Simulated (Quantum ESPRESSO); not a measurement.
# Monolayer H-WS2: surface electronic structure, part 2 of 8

Wanted: the bands by layer, the work function or ionisation potential, and valence spectra of monolayer H-WS2.

From the literature, measured:
- Spin–orbit splitting, valence band splitting at K: 0.42 eV (k-resolved PEEM (microARPES), EDC fits; transferred single layer on hBN flake, annealed in UHV). “Imaging microscopic electronic contrasts at the interface of single-layer WS2 with oxide and boron nitride substrates”, 2019, arxiv:1903.10400.
- Band energy, valence band maximum at K above the local valence band maximum at Gamma: 0.2 eV (k-resolved PEEM (microARPES), EDC fits; transferred single layer; same offset found on SiO2, TiO2 and hBN; one value quoted for all three substrates (hBN, SiO2, TiO2); bands strongly broadened on the oxides). “Imaging microscopic electronic contrasts at the interface of single-layer WS2 with oxide and boron nitride substrates”, 2019, arxiv:1903.10400.
- Spin–orbit splitting, valence band maximum at K, twist angle 33 deg: 440 meV (nano-ARPES; CVD monolayer flake 1 transferred onto epitaxial graphene; 70 K; Transferred flake on graphene, tensile strain inferred from DFT comparison; splitting varies with twist angle). “Strain and Spin-Orbit Coupling Engineering in Twisted WS2/Graphene Heterobilayer”, 2021, pmc:8625993.

Quantum ESPRESSO 7.5; DFT, PBEsol, plane waves, ultrasoft GBRV pseudopotentials, scalar-relativistic (the session's first sound run).

So far, gap on the k-mesh (eV): step 2 (the crystal that the slab is cut from) 1.30.

## Step 3: Relaxing the atoms

System of this step: WS2. The cell holds 3 atoms: 2 S and 1 W. Cell: a = 3.183 Å, b = 3.183 Å, c = 18.127 Å, α = 90.0°, β = 90.0°, γ = 120.0°. It derives from WS2. How the cell was made: sheets cut from a layered crystal; 1 sheet. Regions: L1, 1 atom (1 S); L2, 1 atom (1 W); L3, 1 atom (1 S). Vacuum lies along c.

Levels and vacuum steps follow bond lengths, so the atoms are relaxed first. A dispersion term is on.

The input, relax.in:

```
&control
  calculation = 'vc-relax'
  prefix = 'pes'
  outdir = './tmp'
  pseudo_dir = './pp'
  tprnfor = .true.
  nstep = 45
  forc_conv_thr = 0.00117
/
&system
  ibrav = 0
  nat = 3
  ntyp = 2
  ecutwfc = 40.0
  ecutrho = 200.0
  occupations = 'smearing'
  nbnd = 21
  smearing = 'fd'
  degauss = 0.00147
  vdw_corr = 'dft-d3'
  dftd3_version = 4
/
&electrons
  conv_thr = 1.8e-08
  mixing_beta = 0.3
  electron_maxstep = 120
  mixing_mode = 'local-TF'
/
&ions
/
&cell
  cell_dofree = '2Dxy'
/
ATOMIC_SPECIES
S 32.0600 s_pbesol_v1.4.uspp.F.UPF
W 183.8400 w_pbesol_v1.2.uspp.F.UPF
CELL_PARAMETERS angstrom
 3.183122554 0.000000000 0.000000000
 -1.591561277 2.756664995 0.000000000
 0.000000000 0.000000000 18.127251887
ATOMIC_POSITIONS crystal
S 0.666666667 0.333333333 0.586258301
W 0.333333333 0.666666667 0.500201644
S 0.666666667 0.333333333 0.413741699
K_POINTS automatic
12 12 1 0 0 0
```

Started as:

```sh
$ OMP_NUM_THREADS=1 mpirun -n 4 pw.x -nk 4 -in relax.in > relax.out
```

The log of the run:

```text
[banner, memory and clock lines left out]
Program PWSCF v.7.5 starts

          URL

     Message from routine setup:
     using ibrav=0 with symmetry is DISCOURAGED, use correct ibrav instead

     G-vector sticks info

     bravais-lattice index     =            0
     lattice parameter (alat)  =       6.0152  a.u.
     unit-cell volume          =    1073.4107 (a.u.)^3
     number of atoms/cell      =            3
     number of atomic types    =            2
     number of electrons       =        26.00
     number of Kohn-Sham states=           21
     kinetic-energy cutoff     =      40.0000  Ry
     charge density cutoff     =     200.0000  Ry
     scf convergence threshold =      1.8E-08
     mixing beta               =       0.3000
     number of iterations used =            8  local-TF  mixing
     energy convergence thresh.=      1.0E-04
     force convergence thresh. =      1.2E-03
     press convergence thresh. =      5.0E-01
     Exchange-correlation= SLA  PW   PSX  PSC
                           (   1   4  10   8   0   0   0)
     nstep                     =           45

     celldm(1)=   6.015230  celldm(2)=   0.000000  celldm(3)=   0.000000
     celldm(4)=   0.000000  celldm(5)=   0.000000  celldm(6)=   0.000000

     crystal axes: (cart. coord. in units of alat)
               a(1) = (   1.000000   0.000000   0.000000 )
               a(2) = (  -0.500000   0.866025   0.000000 )
               a(3) = (   0.000000   0.000000   5.694802 )

     reciprocal axes: (cart. coord. in units 2 pi/alat)
               b(1) = (  1.000000  0.577350 -0.000000 )
               b(2) = (  0.000000  1.154701  0.000000 )
               b(3) = (  0.000000 -0.000000  0.175599 )

     PseudoPot. # 1 for S  read from file:
     ./pp/s_pbesol_v1.4.uspp.F.UPF
     Pseudo is Ultrasoft + core correction, Zval =  6.0
     Generated by new atomic code, or converted to UPF format
     Using radial grid of  907 points,  6 beta functions with:
                l(1) =   0
                l(2) =   0
                l(3) =   1
                l(4) =   1
                l(5) =   2
                l(6) =   2
     Q(r) pseudized with  8 coefficients,  rinner =    1.300   1.300   1.300
                                                       1.300   1.300

     PseudoPot. # 2 for W  read from file:
     ./pp/w_pbesol_v1.2.uspp.F.UPF
     Pseudo is Ultrasoft + core correction, Zval = 14.0
     Generated by new atomic code, or converted to UPF format
     Using radial grid of  923 points,  8 beta functions with:
                l(1) =   0
                l(2) =   0
                l(3) =   0
                l(4) =   1
                l(5) =   1
                l(6) =   2
                l(7) =   2
                l(8) =   3
     Q(r) pseudized with  6 coefficients,  rinner =    1.350   1.350   1.350
                                                       1.350   1.350   1.350
                                                       1.350

     atomic species   valence    mass     pseudopotential
     S                 6.00    32.06000     S ( 1.00)
     W                14.00   183.84000     W ( 1.00)

      6 Sym. Ops. (no inversion) found

   Cartesian axes

     site n.     atom                  positions (alat units)
         1        S      tau(   1) = (   0.5000000   0.2886751   3.3386248  )
         2        W      tau(   2) = (  -0.0000000   0.5773503   2.8485492  )
         3        S      tau(   3) = (   0.5000000   0.2886751   2.3561770  )

     DFT-D3 Dispersion Correction (3-body terms):
       Reference C6 values for interpolation:

         atom   Coordination number   C6
         S          0.000           268.01
         S          0.995           261.99
         S          1.990           251.62
         W          0.000          1628.72
         W          1.929          1086.81
         W         10.915           796.19

       Values used:

         atom   Coordination number  R0_AB[au]  C6      C8
         S          3.666            3.128    251.62  12327.25
         W          9.739            3.766    796.19 128250.55
         S          3.663            3.128    251.62  12327.25

         Molecular C6 ( Ry / a.u.^6 ) =      3588.74

     number of k points=    19  Fermi-Dirac smearing, width (Ry)=  0.0015
                       cart. coord. in units 2pi/alat
        k(    1) = (   0.0000000   0.0000000   0.0000000), wk =   0.0138889
        k(    2) = (   0.0000000   0.0962250   0.0000000), wk =   0.0833333
        k(    3) = (   0.0000000   0.1924501   0.0000000), wk =   0.0833333
        k(    4) = (   0.0000000   0.2886751   0.0000000), wk =   0.0833333
        k(    5) = (   0.0000000   0.3849002   0.0000000), wk =   0.0833333
        k(    6) = (   0.0000000   0.4811252   0.0000000), wk =   0.0833333
        k(    7) = (   0.0000000  -0.5773503   0.0000000), wk =   0.0416667
        k(    8) = (   0.0833333   0.1443376   0.0000000), wk =   0.0833333
        k(    9) = (   0.0833333   0.2405626   0.0000000), wk =   0.1666667
        k(   10) = (   0.0833333   0.3367877   0.0000000), wk =   0.1666667
        k(   11) = (   0.0833333   0.4330127   0.0000000), wk =   0.1666667
        k(   12) = (   0.0833333   0.5292377   0.0000000), wk =   0.1666667
        k(   13) = (   0.1666667   0.2886751   0.0000000), wk =   0.0833333
        k(   14) = (   0.1666667   0.3849002   0.0000000), wk =   0.1666667
        k(   15) = (   0.1666667   0.4811252   0.0000000), wk =   0.1666667
        k(   16) = (   0.1666667   0.5773503   0.0000000), wk =   0.0833333
[...]
Dense  grid:    51293 G-vectors     FFT dimensions: (  27,  27, 160)

     Smooth grid:    36581 G-vectors     FFT dimensions: (  25,  25, 144)

     Initial potential from superposition of free atoms

     starting charge      25.8996, renormalised to      26.0000

     negative rho (up, down):  6.512E-02 0.000E+00
     Starting wfcs are   21 randomized atomic wfcs

     per-process dynamical memory:    61.2 Mb

     Self-consistent Calculation

     iteration #  1     ecut=    40.00 Ry     beta= 0.30
     Davidson diagonalization with overlap
     ethr =  1.00E-02,  avg # of iterations =  7.4

     Threshold (ethr) on eigenvalues was too large:
     Diagonalizing with lowered threshold

     Davidson diagonalization with overlap
     ethr =  3.24E-04,  avg # of iterations =  4.6

     negative rho (up, down):  6.477E-02 0.000E+00

     total energy              =    -207.32879036 Ry
     estimated scf accuracy    <       0.09510594 Ry

     iteration #  2     ecut=    40.00 Ry     beta= 0.30
[...]
S          1.990           251.62
         W          0.000          1628.72
         W          1.929          1086.81
         W         10.915           796.19

       Values used:

         atom   Coordination number  R0_AB[au]  C6      C8
         S          3.842            3.128    251.62  12327.25
         W         10.271            3.766    796.19 128250.55
         S          3.842            3.128    251.62  12327.25

         Molecular C6 ( Ry / a.u.^6 ) =      3588.74

     number of k points=    19  Fermi-Dirac smearing, width (Ry)=  0.0015
                       cart. coord. in units 2pi/alat
[...]
k(   12) = (   0.0851469   0.5407557   0.0000000), wk =   0.1666667
        k(   13) = (   0.1702939   0.2949576   0.0000000), wk =   0.0833333
        k(   14) = (   0.1702939   0.3932769   0.0000000), wk =   0.1666667
        k(   15) = (   0.1702939   0.4915961   0.0000000), wk =   0.1666667
        k(   16) = (   0.1702939   0.5899153   0.0000000), wk =   0.0833333
        k(   17) = (   0.2554408   0.4424365   0.0000000), wk =   0.0833333
        k(   18) = (   0.2554408   0.5407557   0.0000000), wk =   0.1666667
        k(   19) = (   0.3405877   0.5899153   0.0000000), wk =   0.0277778

     Dense  grid:    49061 G-vectors     FFT dimensions: (  27,  27, 160)

     Smooth grid:    35147 G-vectors     FFT dimensions: (  24,  24, 144)

     Initial potential from superposition of free atoms

     starting charge      25.8996, renormalised to      26.0000

[...]
Starting wfcs are   21 randomized atomic wfcs

     per-process dynamical memory:    61.8 Mb

     Self-consistent Calculation

[...]
c_bands:  1 eigenvalues not converged
     c_bands:  1 eigenvalues not converged
     c_bands:  1 eigenvalues not converged
     c_bands:  3 eigenvalues not converged
     c_bands:  2 eigenvalues not converged
[...]
total energy              =    -207.31363333 Ry
[...]
iteration # 10     ecut=    40.00 Ry     beta= 0.30
     Davidson diagonalization with overlap
     ethr =  2.49E-07,  avg # of iterations =  5.2

[...]
total energy              =    -207.31364321 Ry
     estimated scf accuracy    <       0.00000280 Ry

     iteration # 11     ecut=    40.00 Ry     beta= 0.30
     Davidson diagonalization with overlap
     ethr =  1.08E-08,  avg # of iterations =  3.8

[...]
total energy              =    -207.31364348 Ry
     estimated scf accuracy    <       0.00000165 Ry

     iteration # 12     ecut=    40.00 Ry     beta= 0.30
     Davidson diagonalization with overlap
     ethr =  6.34E-09,  avg # of iterations =  2.0

     negative rho (up, down):  6.772E-02 0.000E+00

     total energy              =    -207.31364375 Ry
     estimated scf accuracy    <       0.00000008 Ry

     iteration # 13     ecut=    40.00 Ry     beta= 0.30
     Davidson diagonalization with overlap
     ethr =  3.03E-10,  avg # of iterations =  2.9

     negative rho (up, down):  6.772E-02 0.000E+00

     total energy              =    -207.31364378 Ry
     estimated scf accuracy    <       0.00000001 Ry

     iteration # 14     ecut=    40.00 Ry     beta= 0.30
     Davidson diagonalization with overlap
     ethr =  4.12E-11,  avg # of iterations =  3.1

     negative rho (up, down):  6.772E-02 0.000E+00

     total energy              =    -207.31364378 Ry
     estimated scf accuracy    <          7.0E-10 Ry

     iteration # 15     ecut=    40.00 Ry     beta= 0.30
     Davidson diagonalization with overlap
     ethr =  2.69E-12,  avg # of iterations =  4.0

     negative rho (up, down):  6.772E-02 0.000E+00

     total energy              =    -207.31364378 Ry
     estimated scf accuracy    <          3.1E-10 Ry

     iteration # 16     ecut=    40.00 Ry     beta= 0.30
     Davidson diagonalization with overlap
     ethr =  1.20E-12,  avg # of iterations =  2.6

     negative rho (up, down):  6.772E-02 0.000E+00

     total energy              =    -207.31364378 Ry
     estimated scf accuracy    <          6.1E-10 Ry

     iteration # 17     ecut=    40.00 Ry     beta= 0.30
     Davidson diagonalization with overlap
     ethr =  1.20E-12,  avg # of iterations =  2.0

     negative rho (up, down):  6.772E-02 0.000E+00

     End of self-consistent calculation

[...]
k =-0.0000-0.5899 0.0000 (  4404 PWs)   bands (ev):

[...]
k = 0.0851 0.5408 0.0000 (  4406 PWs)   bands (ev):

[...]
4.7161   5.7227   8.1879   8.2474   9.3177

          k = 0.1703 0.2950 0.0000 (  4400 PWs)   bands (ev):

[...]
4.8954   6.8120   7.0911   7.7527   8.3387

          k = 0.1703 0.3933 0.0000 (  4398 PWs)   bands (ev):

[...]
5.1595   7.5072   7.7397   7.8714   8.5070

          k = 0.1703 0.4916 0.0000 (  4413 PWs)   bands (ev):

[...]
5.1694   6.5044   8.4204   8.6245   9.2867

          k = 0.1703 0.5899 0.0000 (  4424 PWs)   bands (ev):

   -73.7311 -38.2060 -37.9856 -37.9723 -12.3256 -12.2228  -6.1794  -5.5390
    -4.2921  -3.4060  -2.6753  -2.1203  -0.2918   2.9317   3.9445   3.9565
     5.1143   5.8955   8.8113   9.4857   9.5032

          k = 0.2554 0.4424 0.0000 (  4402 PWs)   bands (ev):

   -73.7324 -38.1628 -37.9998 -37.9767 -12.5271 -12.2838  -5.7689  -5.3351
    -4.0443  -3.5611  -3.2802  -1.8457  -0.4680   2.6409   3.5473   3.7630
     5.4951   7.0769   8.2223   8.6682   9.0003

          k = 0.2554 0.5408 0.0000 (  4413 PWs)   bands (ev):

   -73.7303 -38.1678 -38.0422 -37.9693 -12.2311 -12.1657  -5.7456  -5.7260
    -4.2212  -3.5481  -3.3746  -2.1820  -0.1171   2.5559   3.5058   4.1094
     5.7490   6.5173   7.9639   9.2884   9.9443

          k = 0.3406 0.5899 0.0000 (  4416 PWs)   bands (ev):

   -73.7296 -38.1339 -38.0936 -37.9668 -12.1232 -12.1149  -5.8899  -5.4182
    -4.5361  -3.7818  -3.2484  -2.3510   0.1423   2.2234   3.3616   4.3455
     6.0591   6.7261   7.3766   9.4477  10.7533

     the Fermi energy is     1.6664 ev

!    total energy              =    -207.31364378 Ry
     estimated scf accuracy    <          2.9E-12 Ry
     smearing contrib. (-TS)   =      -0.00000000 Ry
     internal energy E=F+TS    =    -207.31364378 Ry

     The total energy is F=E-TS. E is the sum of the following terms:
     one-electron contribution =    -992.67802968 Ry
     hartree contribution      =     496.76106467 Ry
     xc contribution           =     -57.87788350 Ry
     ewald contribution        =     346.53633044 Ry
     DFT-D3 Dispersion         =      -0.05512571 Ry

     convergence has been achieved in  17 iterations

     negative rho (up, down):  6.772E-02 0.000E+00

     Forces acting on atoms (cartesian axes, Ry/au):

     atom    1 type  1   force =     0.00000000    0.00000000    0.00003505
     atom    2 type  2   force =     0.00000000    0.00000000    0.00000211
     atom    3 type  1   force =     0.00000000    0.00000000   -0.00003716

     Total force =     0.000051     Total SCF correction =     0.000002

     Computing stress (Cartesian axis) and pressure

     negative rho (up, down):  6.772E-02 0.000E+00
          total   stress  (Ry/bohr**3)                   (kbar)     P=       -1.56
  -0.00000247   0.00000000   0.00000000           -0.36        0.00        0.00
   0.00000000  -0.00000247   0.00000000            0.00       -0.36        0.00
   0.00000000   0.00000000  -0.00002685            0.00        0.00       -3.95

     XML data file, charge density, pseudopotentials, collected wavefunctions

                                        0.00s GPU  (    1984 calls)

Note: The following floating-point exceptions are signalling: IEEE_UNDERFLOW_FLAG
Note: The following floating-point exceptions are signalling: IEEE_UNDERFLOW_FLAG
Note: The following floating-point exceptions are signalling: IEEE_UNDERFLOW_FLAG
Note: The following floating-point exceptions are signalling: IEEE_UNDERFLOW_FLAG
```

Run time: 2 min. Hardware: 4 MPI ranks of Arm Neoverse V2, shared host.

The steps of the relaxation:

```csv
step,energy less that of the first step (eV),largest force (eV/Å),volume (Å³)
1,0.0000,0.2913,159.06
2,-0.0189,0.0422,157.76
3,-0.0324,0.1114,156.32
4,-0.0436,0.2405,154.19
5,-0.0474,0.2144,152.85
6,-0.0491,0.1084,152.30
7,-0.0496,0.0151,152.28
8,-0.0496,0.0004,152.36
9,-0.0345,0.0010,152.36
```

```csv
cell as run,before,after,change
a (Å),3.183,3.115,-2.1 %
b (Å),3.183,3.115,-2.1 %
```

The atoms that moved most (Å, along periodic axes as changes of fractional coordinates times the final cell, across vacuum about the mean position):

```csv
atom,dx,dy,dz,length
S1,0.000,0.000,0.014,0.014
S3,0.000,0.000,-0.012,0.012
```

Final coordinates:

```xyz
3
Lattice="3.1153 0.0000 0.0000 -1.5577 2.6979 0.0000 0.0000 0.0000 18.1273" Properties=species:S:1:pos:R:3
S     1.5577    0.8993   10.6417
W     0.0000    1.7986    9.0648
S     1.5577    0.8993    7.4880
```

This step gave:

| Item | Value |
| --- | --- |
| free energy | -2820.6458 eV |
| Fermi energy | 1.666 eV |
| pressure | -0.156 GPa |
| gap on the k-mesh | 1.967 eV |

The relaxation ends with a largest force of 9.6e-4 eV/Å.

(Continued in part 3 of 8.)

[Logs are printed without paths, hosts, clocks, repeated set-up lines and the standing remarks that a program may print on its own settings, such as how far it seeks lower states.]

[Hosts, paths, dates, database ids (printed as entryN), source tags and the programs' standing remarks are cut or masked in the printed files.]

[Maps of the electrostatic potential energy from the unnamed code leave out the sawtooth potential of an applied field or a dipole correction, so their vacuum need not be flat; work functions include it.]
